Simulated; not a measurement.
# Monolayer T-CdCl2, strain +4 %: surface electronic structure, part 2 of 2

Wanted: the bands by layer, the work function or ionisation potential, and valence spectra of monolayer T-CdCl2, strain +4 %. Spin–orbit coupling is left out of the bands unless a step names it.

DFT, PBEsol, plane-wave PAW, scalar-relativistic; PAW set soft_1.

So far, gap on the k-mesh (eV): step 2 (relaxing the atoms) 3.75.

**3. Bands by layer (continued)**

A(k,E), middle over k along the path and E. Zero: valence-band maximum.

Values in eV⁻¹, 12 rows by 16 columns, each cell a mean:
```
0.05 0.13 0.26 0.29 0.24 0.04 0.01 0.02 0.14 0.28 0.29 0.31 0.32 0.30 0.20 0.06
0.01 0.01 0.01 0.01 0.05 0.24 0.26 0.26 0.15 0.02 0.01 0.01 0.01 0.01 0.01 0.01
0.00 0.00 0.00 0.01 0.01 0.01 0.02 0.01 0.01 0.01 0.01 0.01 0.01 0.01 0.00 0.00
0.01 0.01 0.01 0.01 0.01 0.01 0.01 0.01 0.01 0.01 0.01 0.01 0.01 0.01 0.01 0.01
0.01 0.01 0.01 0.01 0.01 0.01 0.01 0.01 0.01 0.01 0.01 0.01 0.01 0.01 0.01 0.01
0.33 0.32 0.31 0.30 0.32 0.34 0.36 0.35 0.30 0.29 0.31 0.32 0.33 0.33 0.34 0.33
0.06 0.11 0.15 0.18 0.34 0.33 0.29 0.31 0.39 0.30 0.23 0.20 0.20 0.18 0.13 0.06
0.48 0.42 0.40 0.35 0.12 0.06 0.09 0.07 0.08 0.21 0.28 0.21 0.17 0.19 0.35 0.48
0.10 0.14 0.21 0.25 0.26 0.26 0.25 0.25 0.26 0.26 0.25 0.29 0.28 0.25 0.17 0.10
0.22 0.17 0.08 0.03 0.02 0.02 0.02 0.02 0.02 0.02 0.04 0.13 0.18 0.19 0.20 0.22
0.06 0.05 0.05 0.04 0.03 0.03 0.03 0.03 0.03 0.04 0.04 0.04 0.05 0.05 0.05 0.06
1.16 1.12 0.91 0.65 0.53 0.53 0.54 0.54 0.52 0.56 0.80 1.37 1.58 1.55 1.38 1.17
```
Columns: k along the path (Å⁻¹) from 0 to 2.48; rows upwards: E (eV) from -5.8 to 5.14.

Peaks of A(k,E) at the labelled points: for each region the eleven nearest the zero at most, each over 6 % of that point's highest, and the highest may be left out; weight and spread sum the levels within three half widths or 0.3 eV, so near peaks share levels. Peaks of the spectral function, the first 40 of 44 rows:

| point | weight on | E (eV) | A (1/eV) | weight near the peak | rms spread of levels (eV) |
| --- | --- | --- | --- | --- | --- |
| K | total | -3.22 | 4.034 | 1 | 0 |
| K | total | -1.94 | 8.096 | 2 | 0 |
| K | total | -1.44 | 4.218 | 1 | 0 |
| K | total | -0.1 | 7.916 | 2 | 0 |
| K | top | -3.22 | 1.105 | 0.274 | 0 |
| K | top | -1.94 | 2.388 | 0.588 | 0 |
| K | top | -1.44 | 1.598 | 0.384 | 0 |
| K | top | -0.1 | 2.507 | 0.634 | 0 |
| K | middle | -3.22 | 0.916 | 0.225 | 0 |
| K | middle | -1.94 | 1.868 | 0.465 | 0 |
| K | middle | -0.1 | 1.38 | 0.348 | 0 |
| Γ | total | -2.24 | 4.021 | 1 | 0 |
| Γ | total | -0.6 | 8.382 | 3 | 0.123 |
| Γ | total | -0.34 | 5.272 | 5 | 0.237 |
| Γ | total | -0.08 | 8.465 | 3 | 0.126 |
| Γ | total | 3.74 | 3.961 | 1 | 0 |
| Γ | top | -2.24 | 1.046 | 0.26 | 0 |
| Γ | top | -0.6 | 3.091 | 1.037 | 0.117 |
| Γ | top | -0.36 | 1.624 | 1.735 | 0.241 |
| Γ | top | -0.08 | 2.94 | 0.989 | 0.122 |
| Γ | top | 3.74 | 0.92 | 0.232 | 0 |
| Γ | middle | -2.24 | 1.195 | 0.298 | 0 |
| Γ | middle | -0.6 | 0.649 | 0.325 | 0.129 |
| Γ | middle | -0.34 | 0.88 | 0.627 | 0.212 |
| Γ | middle | -0.08 | 1.277 | 0.487 | 0.13 |
| Γ | middle | 3.74 | 1.076 | 0.272 | 0 |
| M | total | -3.14 | 4.027 | 1 | 0 |
| M | total | -2.38 | 4.047 | 1 | 0 |
| M | total | -1.52 | 4.102 | 1 | 0 |
| M | total | -0.92 | 4.119 | 1 | 0 |
| M | total | -0.02 | 7.443 | 2 | 0.022 |
| M | total | 4.76 | 3.945 | 1 | 0 |
| M | top | -3.14 | 1.075 | 0.267 | 0 |
| M | top | -2.38 | 1.294 | 0.321 | 0 |
| M | top | -1.52 | 1.364 | 0.333 | 0 |
| M | top | -0.92 | 1.335 | 0.324 | 0 |
| M | top | -0.02 | 2.425 | 0.651 | 0.022 |
| M | top | 4.76 | 0.979 | 0.248 | 0 |
| M | middle | -3.14 | 1.051 | 0.261 | 0 |
| M | middle | -2.38 | 0.71 | 0.174 | 0 |

The DOS has structure finer than the step of the table below, so its rows give means over 1 eV, whole bins alone (the curve runs from -15.2 to 9.52 eV). Peaks (eV: height): total -12.9: 9.78, -5.9: 22.2, -0.1: 12.7, 9.0: 6.87; Cl 3p -3.2: 2.36, -1.7: 4.10, -1.0: 4.51, -0.1: 12.1; Cd 4d -5.9: 21.6; Cl 3s -12.9: 9.42; Cd 5s -13.2: 0.277, -3.2: 1.07, 4.3: 0.912, 5.0: 1.94.

* holds the states left over by the projection beside any projected weight of its own. The DOS by E, zero at the valence-band maximum; means over each step; values in states/eV/cell:

| E (eV) | total | Cl 3p | Cd 4d | Cl 3s | Cd 5s | Cd 5p* |
| --- | --- | --- | --- | --- | --- | --- |
| -14 | 0.0108 | 6.6e-5 | 0 | 0.00892 | 0.00179 | 0 |
| -13 | 3.98 | 0.0146 | 0.0682 | 3.76 | 0.131 | 9.4e-4 |
| -12 | 0.0106 | 0 | 1.9e-4 | 0.0103 | 3.8e-6 | 0 |
| -11 | 0 | 0 | 0 | 0 | 0 | 0 |
| -10 | 0 | 0 | 0 | 0 | 0 | 0 |
| -9 | 0 | 0 | 0 | 0 | 0 | 0 |
| -8 | 0 | 0 | 0 | 0 | 0 | 0 |
| -7 | 0.0249 | 0.00186 | 0.0229 | 2.2e-5 | 0 | 3.6e-5 |
| -6 | 9.97 | 0.355 | 9.53 | 0.0653 | 0.00901 | 0.00846 |
| -5 | 0.00310 | 7.0e-5 | 0.00296 | 7.1e-5 | 4.6e-6 | 0 |
| -4 | 3.7e-4 | 2.5e-4 | 0 | 0 | 1.2e-4 | 0 |
| -3 | 1.71 | 1.14 | 0.0476 | 0.0454 | 0.468 | 0.0120 |
| -2 | 2.83 | 2.60 | 0.0642 | 0.0279 | 0.0615 | 0.0793 |
| -1 | 3.10 | 2.98 | 0.0482 | 0.00338 | 0.00193 | 0.0696 |
| 0 | 4.36 | 4.14 | 0.202 | 0.00152 | 0.00180 | 0.0171 |
| 1 | 0 | 0 | 0 | 0 | 0 | 0 |
| 2 | 0 | 0 | 0 | 0 | 0 | 0 |
| 3 | 4.6e-4 | 9.8e-5 | 0 | 5.3e-5 | 3.0e-4 | 9.1e-6 |
| 4 | 0.364 | 0.0941 | 5.8e-4 | 0.0325 | 0.230 | 0.00727 |
| 5 | 1.63 | 0.488 | 0.00135 | 0.0359 | 0.984 | 0.118 |
| 6 | 0.0854 | 0.00273 | 0 | 1.5e-4 | 0.00498 | 0.0776 |
| 7 | 0.969 | 0.0114 | 1.3e-4 | 0.00219 | 0.0112 | 0.944 |
| 8 | 2.19 | 0.0263 | 3.8e-4 | 0.00228 | 0.0161 | 2.14 |
| 9 | 3.89 | 0.0424 | 4.6e-4 | 0.00119 | 0.00777 | 3.84 |

This run's widths, added to any smearing of the DOS itself: Gaussian 0.3 eV, Lorentzian 0.05 eV plus 0.05 an eV of depth. Table of intensity by binding energy, zero at the valence-band maximum; values in % of the maximum within 13 eV:

| binding energy (eV) | 21.2 eV | 150 eV | 600 eV | 1486.7 eV | 5414.7 eV |
| --- | --- | --- | --- | --- | --- |
| -1 | 0.701 | 0.728 | 0.265 | 0.218 | 0.240 |
| 0 | 84.5 | 84.5 | 19.0 | 12.6 | 10.3 |
| 1 | 43.7 | 43.9 | 8.87 | 5.56 | 4.58 |
| 2 | 32.1 | 32.4 | 7.04 | 4.69 | 4.58 |
| 3 | 17.9 | 19.6 | 5.26 | 4.44 | 9.63 |
| 4 | 1.08 | 1.15 | 1.56 | 1.52 | 1.76 |
| 5 | 1.32 | 1.16 | 5.84 | 5.84 | 5.97 |
| 6 | 18.7 | 14.3 | 98.7 | 98.7 | 98.7 |
| 7 | 1.34 | 1.21 | 6.25 | 6.26 | 6.41 |
| 8 | 0.329 | 0.496 | 1.46 | 1.49 | 1.72 |
| 9 | 0.160 | 0.495 | 0.736 | 0.777 | 1.15 |
| 10 | 0.0982 | 0.736 | 0.578 | 0.655 | 1.33 |
| 11 | 0.0677 | 1.58 | 0.773 | 0.957 | 2.52 |
| 12 | - | 6.68 | 2.59 | 3.40 | 10.2 |
| 13 | - | 34.2 | 12.6 | 16.8 | 52.0 |
| 14 | - | 4.83 | 1.83 | 2.42 | 7.42 |
| 15 | - | 1.30 | 0.534 | 0.690 | 2.02 |

Maxima picked by a test of local sharpness, so broad peaks and shoulders can be missing; peaks within 0.45 eV of a curve's cut are left out. Valence peaks, by row:

| photon energy (eV) | binding energy (eV) | height (% of the maximum within 13 eV) | main shell | its share (%) |
| --- | --- | --- | --- | --- |
| 21.2 | 6 | 18.96 | Cd 4d | 75.9 |
| 21.2 | 3.05 | 18.13 | Cl 3p | 98.91 |
| 21.2 | 1.6 | 38.48 | Cl 3p | 99.48 |
| 21.2 | 0.9504 | 44.58 | Cl 3p | 99.64 |
| 21.2 | 0.1004 | 100 | Cl 3p | 99.41 |
| 150 | 12.9 | 36.07 | Cl 3s | 99.01 |
| 150 | 6 | 14.43 | Cd 4d | 61.05 |
| 150 | 3.05 | 19.86 | Cl 3p | 90.45 |
| 150 | 1.6 | 38.61 | Cl 3p | 99.31 |
| 150 | 0.9504 | 44.69 | Cl 3p | 99.55 |
| 150 | 0.1004 | 100 | Cl 3p | 99.56 |
| 600 | 12.9 | 13.3 | Cl 3s | 94.58 |
| 600 | 6 | 100 | Cd 4d | 98.78 |
| 600 | 3.05 | 5.341 | Cl 3p | 62.24 |
| 600 | 1.6 | 8.095 | Cl 3p | 87.66 |
| 600 | 0.9504 | 9.016 | Cl 3p | 91.31 |
| 600 | 0.1004 | 22.4 | Cl 3p | 82.27 |
| 1487 | 12.9 | 17.7 | Cl 3s | 95.64 |
| 1487 | 6 | 100 | Cd 4d | 98.99 |
| 1487 | 3.05 | 4.511 | Cl 3p | 43.18 |
| 1487 | 1.65 | 5.223 | Cl 3p | 79.09 |
| 1487 | 0.9504 | 5.646 | Cl 3p | 85.42 |
| 1487 | 0.1004 | 14.79 | Cl 3p | 72.97 |
| 5415 | 12.9 | 54.74 | Cl 3s | 97.35 |
| 5415 | 6 | 100 | Cd 4d | 97.96 |
| 5415 | 3.05 | 9.818 | Cd 5s | 63.05 |
| 5415 | 0.9504 | 4.641 | Cl 3p | 76.41 |
| 5415 | 0.1004 | 12.05 | Cl 3p | 65.86 |

From the valence-band maximum. Table of planar mean, electrostatic potential by z:

| z (Å) | planar mean, electrostatic potential (eV) |
| --- | --- |
| 0.0 | 8.01 |
| 0.5 | 8.01 |
| 1.0 | 8.01 |
| 1.5 | 8.01 |
| 2.0 | 8.01 |
| 2.5 | 8.01 |
| 3.0 | 8.01 |
| 3.5 | 8.01 |
| 4.0 | 8.01 |
| 4.5 | 8.01 |
| 5.0 | 8.01 |
| 5.5 | 7.98 |
| 6.0 | 7.87 |
| 6.5 | 7.22 |
| 7.0 | 3.61 |
| 7.5 | -1.01 |
| 8.0 | -1.95 |
| 8.5 | -1.60 |
| 9.0 | -2.44 |
| 9.5 | -1.61 |
| 10.0 | -1.91 |
| 10.5 | -0.466 |
| 11.0 | 4.67 |
| 11.5 | 7.44 |
| 12.0 | 7.90 |
| 12.5 | 7.99 |
| 13.0 | 8.01 |
| 13.5 | 8.01 |
| 14.0 | 8.01 |
| 14.5 | 8.01 |
| 15.0 | 8.01 |
| 15.5 | 8.01 |
| 16.0 | 8.01 |
| 16.5 | 8.01 |
| 17.0 | 8.01 |
| 17.5 | 8.01 |

The intensity has structure finer than the step of the table below, so its rows give means over 1 eV, whole bins alone (the curve runs from -15.2 to 1.42 eV). Peaks (eV: height): Cl K-beta -0.2: 99.7; Cl K-beta, E along x -0.3: 85.4; Cl K-beta, E along y -0.3: 85.4; Cl K-beta, E along z -0.2: 131; Cl L2,3 -12.9: 99.8.

Shapes are the site's partial DOS without matrix elements, which overweights lines from ligand s bands. Table of intensity by emission energy less the core level's binding energy, zero at the valence-band maximum; means over each step; values in % of the unpolarised maximum:

| emission energy less the core level's binding energy (eV) | Cl K-beta | Cl K-beta, E along x | Cl K-beta, E along y | Cl K-beta, E along z | Cl L2,3 |
| --- | --- | --- | --- | --- | --- |
| -14 | 0.300 | 0.258 | 0.258 | 0.384 | 20.2 |
| -13 | 0.429 | 0.335 | 0.335 | 0.615 | 81.8 |
| -12 | 0.401 | 0.368 | 0.368 | 0.467 | 29.0 |
| -11 | 0.437 | 0.440 | 0.440 | 0.432 | 5.52 |
| -10 | 0.551 | 0.570 | 0.570 | 0.514 | 2.25 |
| -9 | 0.758 | 0.797 | 0.797 | 0.678 | 1.24 |
| -8 | 1.21 | 1.30 | 1.30 | 1.02 | 0.811 |
| -7 | 3.01 | 3.41 | 3.41 | 2.21 | 0.790 |
| -6 | 6.23 | 6.81 | 6.81 | 5.06 | 2.23 |
| -5 | 4.46 | 4.78 | 4.78 | 3.83 | 0.687 |
| -4 | 9.30 | 10.7 | 10.7 | 6.59 | 0.412 |
| -3 | 30.6 | 33.7 | 33.7 | 24.4 | 1.84 |
| -2 | 58.5 | 62.3 | 62.3 | 51.0 | 1.24 |
| -1 | 79.0 | 81.1 | 81.1 | 74.9 | 0.330 |
| 0 | 80.0 | 67.9 | 67.9 | 104 | 0.194 |

The spectra weight each projected shell by its atomic cross section (Dirac–Hartree–Slater) and angular factor, for linear light with the analyser at 0° from the polarisation. Broadening, on top of any smearing of the DOS itself: a Gaussian of 0.3 eV and a Lorentzian of 0.05 eV plus 0.05 times the binding energy (full widths), Fermi edge at 77 K. Each atom is damped by exp[−depth/(λ cos θ)], θ = 45° from the normal, λ from the universal curve. Curves are cut 10 eV under the photon energy, above any shell that the free atom's threshold puts out of reach, or at the lower edge of the window: 11.2 eV at 21.2 eV, 15.2 eV at 150 eV, 15.2 eV at 600 eV, 15.2 eV at 1486.7 eV and 15.2 eV at 5414.7 eV. A star in tables and legends marks shells that hold the states left over by the projection (0.7 % of the filled ones), a stand-in for orbitals that the files don't project on. Dipole terms alone, which is rough above 3 keV; no background, satellites or final-state effects.

How the area divides among the shells (%):

| shell | 21.2 eV | 150 eV | 600 eV | 1486.7 eV | 5414.7 eV |
| --- | --- | --- | --- | --- | --- |
| Cl 3s | 0.0 | 25.1 | 12.7 | 17.5 | 39.8 |
| Cl 3p | 90.9 | 70.0 | 18.5 | 11.2 | 5.9 |
| Cd 5s | 0.0 | 0.6 | 0.5 | 0.9 | 3.8 |
| Cd 4d | 9.0 | 4.3 | 68.3 | 70.4 | 50.3 |

Cross sections used, in Mb an electron:

| shell | 21.2 eV | 150 eV | 600 eV | 1486.7 eV | 5414.7 eV |
| --- | --- | --- | --- | --- | --- |
| Cl 3s | - | 0.079 | 0.0077 | 0.0012 | 5.8e-5 |
| Cl 3p | 2.7 | 0.088 | 0.0047 | 3.8e-4 | 5.6e-6 |
| Cd 5s | 0.0084 | 0.012 | 0.0017 | 3.6e-4 | 3.2e-5 |
| Cd 4d | 0.96 | 0.037 | 0.022 | 0.0026 | 4.5e-5 |

Regions along c: top from 10.0 to 14.3 Å, middle from 8.4 to 9.6 Å.

States with weight above 0.08 nearest the zero at K of the zone, within the window kept, -6.1 to 5.2 eV (levels that the program groups as degenerate share a row):

| E (eV) | weight, total | weight, top | weight, middle |
| --- | --- | --- | --- |
| -6.05 | 2.00 | 0.07 | 1.52 |
| -5.89 | 2.00 | 0.04 | 1.85 |
| -5.88 | 1.00 | 0.03 | 0.72 |
| -3.22 | 1.00 | 0.27 | 0.23 |
| -1.94 | 2.00 | 0.59 | 0.47 |
| -1.44 | 1.00 | 0.38 | 0.05 |
| -0.09 | 2.00 | 0.63 | 0.35 |

States with weight above 0.08 nearest the zero at Γ of the zone, within the window kept, -6.1 to 5.2 eV (levels that the program groups as degenerate share a row):

| E (eV) | weight, total | weight, top | weight, middle |
| --- | --- | --- | --- |
| -6.10 | 1.00 | 0.04 | 0.72 |
| -5.92 | 2.00 | 0.03 | 1.70 |
| -2.24 | 1.00 | 0.26 | 0.30 |
| -0.61 | 2.00 | 0.75 | 0.14 |
| -0.35 | 1.00 | 0.29 | 0.18 |
| -0.08 | 2.00 | 0.70 | 0.30 |
| 3.75 | 1.00 | 0.23 | 0.27 |

States with weight above 0.08 nearest the zero at M of the zone, within the window kept, -6.1 to 5.2 eV (levels that the program groups as degenerate share a row):

| E (eV) | weight, total | weight, top | weight, middle |
| --- | --- | --- | --- |
| -5.90 | 1.00 | 0.04 | 0.71 |
| -5.82 | 1.00 | 0.01 | 0.93 |
| -5.75 | 1.00 | 0.03 | 0.82 |
| -3.15 | 1.00 | 0.27 | 0.26 |
| -2.37 | 1.00 | 0.32 | 0.17 |
| -1.53 | 1.00 | 0.33 | 0.13 |
| -0.92 | 1.00 | 0.32 | 0.17 |
| -0.04 | 1.00 | 0.28 | 0.22 |
| 0.00 | 1.00 | 0.37 | 0.11 |
| 4.77 | 1.00 | 0.25 | 0.32 |

The largest force component on a free atom is 0.005 eV/Å, so the atoms are at rest for these settings too.

**4. Summary of results**

- ionisation potential: 8.01 eV
- electron affinity (Kohn–Sham): 4.26 eV

What this shows: The valence top of monolayer T-CdCl2, strain +4 % lies 8.01 eV below the vacuum and the lowest empty level 4.26 eV. The gap on the path is indirect, from a point between Γ and M to Γ. At 21.2 eV the valence spectrum has its highest listed peaks within 10.8 eV at 0.1 eV (Cl 3p), 1.0 eV (Cl 3p) and 1.6 eV (Cl 3p). At 1486.7 eV the valence spectrum has its highest listed peak within 13 eV at 6.0 eV (Cd 4d). The shell named is the one with most of the intensity, cross sections included, not always the one with most states there. In the main run, from 1486.7 eV towards hard X-rays the Cl 3s share grows by 22 points, as its cross section falls more slowly with photon energy than those of the shells it gains on. The strain counts from the parent's lattice, not from this functional's own. Semilocal functionals put filled localised shells such as Cd 4d too near the top of the filled states. Spin–orbit coupling is left out, which matters for the heavy atoms here. The affinity uses the Kohn–Sham gap, which is too small, so the true affinity is lower and the true ionisation potential usually higher.

Measured cost of the runs behind these results (CdCl2, 3 atoms, k-mesh 6×6×1, cutoff 420 eV), all on 4 threads of Arm Neoverse V2, shared host:

| run | level | wall time |
| --- | --- | --- |
| relaxation of atoms | PBEsol+D3(BJ) | 2.1 s |
| SCF, states at listed k-points and DOS | PBEsol | 2.9 s |

[Logs are printed without paths, hosts, clocks, repeated set-up lines and the standing remarks that a program may print on its own settings, such as how far it seeks lower states.]

[Hosts, paths, dates, database ids (printed as entryN), source tags and the programs' standing remarks are cut or masked in the printed files.]

[Maps of the electrostatic potential energy from the program leave out the sawtooth potential of an applied field or a dipole correction, so their vacuum need not be flat; work functions include it.]
